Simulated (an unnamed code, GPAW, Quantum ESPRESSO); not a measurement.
# Angle-resolved view of monolayer BaC2, part 8 of 8

How far below the vacuum do the levels of monolayer BaC2 lie, and where along the normal do they sit? Spin–orbit coupling is left out of the bands unless a step names it.

unnamed code, Quantum ESPRESSO 7.5 and GPAW 26.7.0; DFT, LDA, plane-wave PAW, default files, scalar-relativistic (the session's first sound run).

So far. Step 4 (Layer-resolved bands, DOS and potential): The largest force component on a free atom is 0.003 eV/Å, so the atoms are at rest for these settings too.

## 10. Cross-check between programs

Same cell, functional and SCF mesh; potentials, basis and cutoffs are each program's own. Levels count from each run's own zero.

```
                             quantity  unnamed    QE   GPAW
ionisation potential, upper face (eV)    5.30   5.32   5.30
                      level at M (eV)   -2.50  -2.47  -2.49
                      level at M (eV)   -1.28  -1.28  -1.28
                      level at M (eV)   -0.02  -0.03  -0.02
                      level at M (eV)    2.41   2.42   2.39
                      level at Γ (eV)   -2.67  -2.65  -2.67
                      level at Γ (eV)   -1.12  -1.11  -1.10
                      level at Γ (eV)   -0.59  -0.60  -0.60
                      level at Γ (eV)    2.43   2.43   2.40
                      level at X (eV)   -2.78  -2.75  -2.78
                      level at X (eV)   -2.31  -2.31  -2.32
                      level at X (eV)   -1.83  -1.83  -1.84
                      level at X (eV)    0.00   0.00   0.00
```

## 11. Other settings

This step: DFT, LDA, plane-wave PAW, default files, scalar-relativistic; changed: scf.occupations.method = "methfessel_paxton", scf.occupations.width = 0.2, hamiltonian.pseudopotentials = {"kind": "nc", "accuracy": "standard"} (unnamed code).

Other settings are tried.

File input.yaml:

```yaml
crystal:
  lattice:
    - [4.407042, 0.0, 0.0]
    - [0.0, 4.407042, 0.0]
    - [0.0, 0.0, 16.2649198678]
  atoms:
    - { symbol: C, position: [0.0, 0.0, 0.5386739836] }
    - { symbol: Ba, position: [0.5, 0.5, 0.5] }
    - { symbol: C, position: [0.0, 0.0, 0.4613260164] }
kpoints:
  mp_grid: { grid: [6, 6, 1] }
scf:
  occupations: { method: methfessel_paxton, width: 0.2 }
  n_extra_bands: 8
hamiltonian:
  xc: lda
  pseudopotentials: { kind: nc, accuracy: standard }
output:
  forces: true
  write_potential: true
  volumetric_format: []
  dos:
    projected: true
    de: 0.05
    e_range: [-30, 12]
    method: { smearing: { sigma: 0.12, scheme: gaussian } }
```

Command:

```bash
$ dft run input.yaml --threads 8 --pin off --max-ram 14336MiB --backend cpu --events-out ev --progress --plain --runs-dir out
```

Numbers of over 12 decimals in the logs are rounded to 6 here.

Output:

```text
[...]
Crystal: 3 atoms, lattice volume = 315.898 Å³
Basis set: ecut = 1115.666836 eV, 26617 PW (Γ)
Bands: 17, of which v1, the nominal top of the filled ones, is band 9 counted from 1 (8 counted from 0)
Symmetry: 16 space group operations
[...]
k-points: 10 of 36
[...]
SCF iter   1: F=—  HF=-1094.896970 eV  |F-HF|=—  |Δ(HF+E_count)|=         —  Δρ=4.88e-2  dr2=1.28e1  ethr=3.10e-3  ⟨swp⟩=14.6  Hψ=1893  notcnv=0
[...]
SCF iter   8: F=-1090.172920 eV  HF=-1090.172920 eV  |F-HF|=4.56e-8  |Δ(HF+E_count)|=   8.84e-7  S|Δr|=    0.00e0  Δρ=3.25e-6  dr2=5.58e-8  ethr=5.56e-10  ⟨swp⟩=35.5  Hψ=3252  notcnv=0
SCF 1 converged in 8 iterations: F = -1090.172920 eV  dr2 = 5.58e-8
SCF converged after 8 iterations
Stability not checked: this state was not tested for a lower state beside it, because cold or Methfessel-Paxton smearing, or corrected tetrahedra, fill the levels in a way that the test cannot read (fill_not_monotonic; see scf.lower_state_search)
Free energy (F): -1090.172920 eV
[...]
Internal energy: -1090.172920 eV  (E = F + TS)
E sigma→0 (E₀):  -1090.172920 eV
Fermi energy:    -1.748729 eV
Step filling:    the computed levels leave a gap of 2.4080 eV = 12.0 smearing widths at the electron count; against every level under it full and every level over it empty, smearing changes F+E_penalty+E_count by +2.57e-15 meV and its σ→0 estimate by -4.48e-14 meV
[...]
--- Forces (eV/Å), atoms counted from 1 ---
  atom   1  C      0.00000000     0.00000000     0.18733562
  atom   2  Ba     0.00000000     0.00000000     0.00000000
  atom   3  C      0.00000000     0.00000000    -0.18733562
  max |Σ_I F_I| component: 2.52e-29 eV/Å
--- Band table (eV; the first three rows and the last of 10) ---
  k-point 0: bands = [... 5 lower, -5.6391, -4.1026, -4.1026, -3.5586, -0.5430, 0.6318, 1.0303, 1.0303, ... 4 higher]
  k-point 1: bands = [... 5 lower, -5.6640, -4.5235, -4.3003, -3.3196, -0.0872, 0.7013, 0.9448, 1.1844, ... 4 higher]
  k-point 2: bands = [... 5 lower, -5.7162, -5.0676, -4.6508, -3.0666, 0.7515, 0.9344, 1.0793, 1.6322, ... 4 higher]
  k-point 9: bands = [... 5 lower, -5.4630, -4.2622, -4.2622, -2.9851, -0.5552, -0.5552, 1.3849, 2.9406, ... 4 higher]
```

The job ended after 5.9 s (8 threads of Arm Neoverse N1, shared host; peak memory 1.6 GiB; 42 s of CPU time).

Residual by cycle:

cycle, log10 residual and a bar from the least value:
```
        1        1.1 ##############################
        2       -0.3 #########################
        3       -1.0 ######################
        4       -2.1 ##################
        5       -3.7 #############
        6       -4.5 ##########
        7       -5.5 ######
        8       -7.3
```

The run finished with changed settings (scf.occupations.method = "methfessel_paxton", scf.occupations.width = 0.2 and hamiltonian.pseudopotentials = {"kind": "nc", "accuracy": "standard"}); it serves as a test.

Side by side:

```
                                                                             quantity  this run  sound run  difference
                                                                    Fermi energy (eV)   -1.7487    -1.7563     0.00756
                                                               gap on the k-mesh (eV)    2.4080     2.4114    -0.00340
share of occupied states in no projected shell (of the occupied states in the window)     0.014     0.0145     -5.0e-4
             upper vacuum level less the lowest empty level (Kohn–Sham affinity) (eV)    2.8969     2.8935     0.00340
```

## 12. Outcome

- ionisation potential: 5.30 eV
- electron affinity (Kohn–Sham): 2.89 eV

What this shows: The valence top of monolayer BaC2 lies 5.30 eV below the vacuum and the lowest empty level 2.89 eV. The gap on the path is nearly direct (the least direct gap, at M, is within 0.03 eV). The scalar-relativistic gap is 0.91 eV wider than in the crystal as given, the usual direction, since the bands that disperse along the stacking narrow in few sheets; relaxation of the sheet may add to it. At 21.2 eV the valence spectrum has its highest listed peaks within 10.8 eV at 0.1 eV (C 2p), 1.5 eV (C 2p) and 2.7 eV (C 2p). At 1486.7 eV the valence spectrum has its highest listed peak within 13 eV at 12.5 eV (Ba 5p). The shell named is the one with most of the intensity, cross sections included, not always the one with most states there. In the main run, from 1486.7 eV towards hard X-rays the Ba 5s share grows by 13 points, as its cross section falls more slowly with photon energy than those of the shells it gains on. The plane-wave programs agree on the ionisation potential, upper face to 0.02 eV. Over the 12 levels in this table, those of QE differ from the unnamed code's by 0.011 eV on average and 0.033 eV at most, matching each to the nearest level within 0.3 eV. Over the 12 levels in this table, those of GPAW differ from the unnamed code's by 0.008 eV on average and 0.026 eV at most, matching each to the nearest level within 0.3 eV. The structure comes from a computed Materials Project entry, not from a measurement. The in-plane lattice is the parent's, not this functional's own, and band edges are sensitive to such strain. Spin–orbit coupling is left out, which matters for the heavy atoms here. The affinity uses the Kohn–Sham gap, which is too small, so the true affinity is lower and the true ionisation potential usually higher.

[Logs are printed without paths, hosts, clocks, repeated set-up lines and the standing remarks that a program may print on its own settings, such as how far it seeks lower states.]

[Hosts, paths, dates, database ids (printed as entryN), source tags and the programs' standing remarks are cut or masked in the printed files.]

[Maps of the electrostatic potential energy from the unnamed code leave out the sawtooth potential of an applied field or a dipole correction, so their vacuum need not be flat; work functions include it.]
